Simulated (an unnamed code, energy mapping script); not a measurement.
## Spin model of EuGe3Ir from collinear orders

Aim: the exchange couplings of EuGe3Ir from the energies of a few collinear orders, and the ordering temperature that they give.

Main program and level: unnamed code; PBEsol with U = 6 eV on Eu f, ortho-atomic projectors; plane waves, U on orthogonalised atomic orbitals unless named otherwise, collinear spin, no spin–orbit coupling.

Experimental background.

For EuIrGe3, tetragonal BaNiSn3-type (In-flux-grown single crystal), “Magnetic properties and complex magnetic phase diagram in non centrosymmetric EuRhGe3 and EuIrGe3 single crystals” (2015, arxiv:1503.00936) gives, by magnetic susceptibility at 0.1 T: ordering temperature (TN1, paramagnetic to amplitude-modulated AFM) 12.4 K [measured in 0.1 T; upper transition, into the incommensurate amplitude-modulated phase …].

**1. The structure**

It takes space group I4mm (No. 107, tetragonal). Conventional cell: a = 4.472 Å, b = 4.472 Å, c = 10.135 Å, α = 90.00°, β = 90.00°, γ = 90.00°. Eu has 12 Ge at 3.28 to 3.42 Å and 5 Ir at 3.52 Å nearest. Ge has 2 Ir at 2.47 Å and 6 Ge at 2.77 to 3.16 Å and 4 Eu at 3.34 to 3.42 Å nearest. Ge has 1 Ir at 2.40 Å and 4 Ge at 2.77 Å and 4 Eu at 3.28 Å nearest. Ir has 5 Ge at 2.40 to 2.47 Å and 5 Eu at 3.52 Å nearest. Farther neighbours are not listed.

Structure file:

```cif
data_structure
_symmetry_space_group_name_H-M 'I4mm'
_symmetry_Int_Tables_number 107
_cell_length_a 4.4723
_cell_length_b 4.4723
_cell_length_c 10.1347
_cell_angle_alpha 90.000
_cell_angle_beta 90.000
_cell_angle_gamma 90.000
_cell_volume 202.71
loop_
_atom_site_label
_atom_site_type_symbol
_atom_site_symmetry_multiplicity
_atom_site_Wyckoff_symbol
_atom_site_fract_x
_atom_site_fract_y
_atom_site_fract_z
_atom_site_occupancy
Eu1 Eu 2 a 0.00000 0.00000 0.00035 1
Ge1 Ge 4 b 0.50000 0.00000 0.24508 1
Ge2 Ge 2 a 0.50000 0.50000 0.08438 1
Ir1 Ir 2 a 0.00000 0.00000 0.34772 1
```

The cell comes from a database of computed structures, and need not be the one that the compound takes in experiment.

The U corrects the self-interaction that lets semilocal functionals spread d and f electrons too far. Its value here is typed, not computed.

**2. Parallel start in cell A (10 atoms)**

Each cell gets its own parallel run on the same mesh, so that most of the mesh error cancels in the differences.

input.yaml reads:

```yaml
crystal:
  lattice:
    - [2.236154, -2.236154, -5.067373]
    - [2.236154, -2.236154, 5.067373]
    - [-4.472308, -4.472308, 0.0]
  atoms:
    - { symbol: Eu, position: [0.499649, 0.500351, 0.5], spin: 7.0 }
    - { symbol: Eu, position: [0.999649, 0.000351, 0.0], spin: 7.0 }
    - { symbol: Ge, position: [0.504924, 0.995076, 0.25] }
    - { symbol: Ge, position: [0.004924, 0.495076, 0.75] }
    - { symbol: Ge, position: [0.004924, 0.495076, 0.25] }
    - { symbol: Ge, position: [0.504924, 0.995076, 0.75] }
    - { symbol: Ge, position: [0.915619, 0.084381, 0.5] }
    - { symbol: Ge, position: [0.415619, 0.584381, 0.0] }
    - { symbol: Ir, position: [0.152284, 0.847716, 0.5] }
    - { symbol: Ir, position: [0.652284, 0.347716, 0.0] }
magnetization:
  spin_polarized: true
kpoints:
  mp_grid: { grid: [8, 8, 7] }
hamiltonian:
  xc: pbesol
  hubbard:
    sites:
      - { species: Eu, l: f, u_eff: 6.0 }
      - { site: 0, l: f, u_eff: 6.0, starting_ns: [{ spin: up, occupation_matrix: eu1_major }, { spin: down, occupation_matrix: eu1_minor }] }
      - { site: 1, l: f, u_eff: 6.0, starting_ns: [{ spin: up, occupation_matrix: eu1_major }, { spin: down, occupation_matrix: eu1_minor }] }
    projectors: ortho-atomic
    occupation_matrices:
      eu1_major:
        matrix:
          - [0.986, 0.0, 0.0, 0.0, 0.0, 0.0, 0.0]
          - [0.0, 0.992, 0.0, 0.0, 0.0, -0.003, 0.0]
          - [0.0, 0.0, 0.992, 0.0, 0.0, 0.0, 0.003]
          - [0.0, 0.0, 0.0, 0.992, 0.0, 0.0, 0.0]
          - [0.0, 0.0, 0.0, 0.0, 0.985, 0.0, 0.0]
          - [0.0, -0.003, 0.0, 0.0, 0.0, 0.991, 0.0]
          - [0.0, 0.0, 0.003, 0.0, 0.0, 0.0, 0.991]
      eu1_minor:
        matrix:
          - [0.002, 0.0, 0.0, 0.0, 0.0, 0.0, 0.0]
          - [0.0, 0.001, 0.0, 0.0, 0.0, 0.0, 0.0]
          - [0.0, 0.0, 0.001, 0.0, 0.0, 0.0, 0.0]
          - [0.0, 0.0, 0.0, 0.002, 0.0, 0.0, 0.0]
          - [0.0, 0.0, 0.0, 0.0, 0.002, 0.0, 0.0]
          - [0.0, 0.0, 0.0, 0.0, 0.0, 0.001, 0.0]
          - [0.0, 0.0, 0.0, 0.0, 0.0, 0.0, 0.001]
scf:
  occupations: { method: fermi_dirac, width: 0.1 }
output:
  eigenvalues: true
```

Started as:

```console
dft run input.yaml --threads 8 --pin off --max-ram 61440MiB --backend cuda --events-out ev --progress --plain --runs-dir out --max-vram 78GiB
```

Then come: compensated +− start in cell A (10 atoms); parallel start in cell B (10 atoms); order 4: compensated +−, cell B of 10 atoms; order 5: parallel, cell C of 10 atoms; run 6 (compensated +−; cell C, 10 atoms); run 7 (parallel; cell D, 15 atoms); run 8 (uncompensated ++−; cell D, 15 atoms); order 9: parallel, cell E of 15 atoms; order 10: uncompensated ++−, cell E of 15 atoms; mapping onto a Heisenberg model; finite temperature. Settings of the main run: cutoff 420 eV, 11×11×11 k-mesh, Fermi-Dirac occupations, smearing width 0.1 eV, collinear spin, starting moments 7 -7 0 0 0 0 0 0 0 0 μB.

What does the calculation give for the ordering temperature, mean field?

Of the orders tried, EuGe3Ir prefers the order “compensated +− in cell C” under PBEsol+U (6 eV), with 2 of 4 neighbours at 4.47 Å, 4 of 8 neighbours at 5.97 Å and 4 of 4 neighbours at 6.33 Å opposed. The next opposed order lies only 0.03 meV higher, so the two are not resolved. The largest fitted coupling is the Eu–Eu pair at 6.33 Å, antiferromagnetic at -0.15 meV. It also takes up the part of reversed shells that are not fitted, so neither its size nor its rank as a single path is established.

* lowest order tried: compensated +− in cell C
* largest fitted value, Eu–Eu at 6.33 Å: -0.154 meV
* ordering temperature, mean field: 5.08 K
* heat-capacity peak, Monte Carlo: 2.6 K

The orders also reverse pairs at 8.94 and 10.00 Å, which are not fitted, so the fitted values hold their part too. With 5 differences for 4 couplings the fit misses by 0.070 meV at most, a small part of the spread. In the fitted orders moments change by up to 0.12 % against the parallel run of the same cell, so their size stays put. Every order is gapless on its mesh at this level. In a metal exchange reaches farther, and a short model of fixed moments is less apt. One more shell, at 8.94 Å, moves the mean-field temperature from 5.08 to 6.14 K, so the temperatures, and any agreement with experiment, hang on where the fit is cut. The fit is in doubt: the parallel runs differ by 2 meV between cells, so mesh or basis is not converged. The couplings are then rough, the small ones most of all. Monte Carlo puts the peak at 0.51 of the mean-field temperature, since mean field leaves out fluctuations. In tests on simple cubic and body-centred models such peaks lay 5 to 6 % under the bulk value. On cooling, the order along the one computed pattern stays at or under 0.10: the model settles in an equivalent domain, a degenerate mixture or another order. The Curie–Weiss temperature is 6.2 times the peak temperature in size, a mark of frustration. The parallel order holds 7 μB a magnetic atom, spin 3.5; the common factor (S+1)/S would raise the classical 2.6 K to 3.34 K, a correction that often overshoots. The classical value and the one scaled by (S+1)/S differ by a factor of 1.3, so closeness of either to the measured temperature is partly a matter of convention.

Calculation against experiment:

| quantity | measured | PBEsol+U (6 eV), Monte Carlo | PBEsol+U (6 eV), Monte Carlo × (S+1)/S |
| --- | --- | --- | --- |
| ordering temperature (spin model) (K) | 12.4 | 2.6 (-79.0 %) | 3.3 (-73.0 %) |

Measured values from arxiv:1503.00936 (2015).

Verdict: The ordering temperature is off by -79.0 % at PBEsol+U (6 eV), Monte Carlo: a clear miss. No cell relaxation is part of this session. Limits of convergence are named above.

Measured cost of this study's runs, whether or not they are used above (unnamed code, PBEsol+U, spin-polarised, EuGe3Ir, cutoff 420 eV), all on 1 × NVIDIA GB200 (shared by up to 2 runs) with 8 threads of Arm Neoverse V2, shared host:

| run | atoms | k-mesh | runs | wall time |
| --- | --- | --- | --- | --- |
| SCF and linear-response U | 10 | 4×4×4 | 1 | 22 s |
| SCF | 10 | 8×8×7 | 2 | 6.4 to 6.7 s each |
| SCF | 10 | 10×10×5 | 2 | 2.7 to 2.8 s each |
| SCF | 10 | 11×11×11 | 2 | 23 to 26 s each |
| SCF | 15 | 9×9×9 | 2 | 11 to 12 s each |
| SCF | 15 | 10×10×10 | 2 | 18 to 19 s each |

[Logs and program files are shortened in this print: banners, set-up blocks, solver, clock and traceback lines can be left out without a mark of their own.]

[Logs are printed without paths, hosts, clocks, repeated set-up lines and the standing remarks that a program may print on its own settings, such as how far it seeks lower states.]

[Hosts, paths, dates, database ids (printed as entryN), source tags and the programs' standing remarks are cut or masked in the printed files.]

[Where a cell is said to come from a database of computed structures, the database is the Materials Project.]
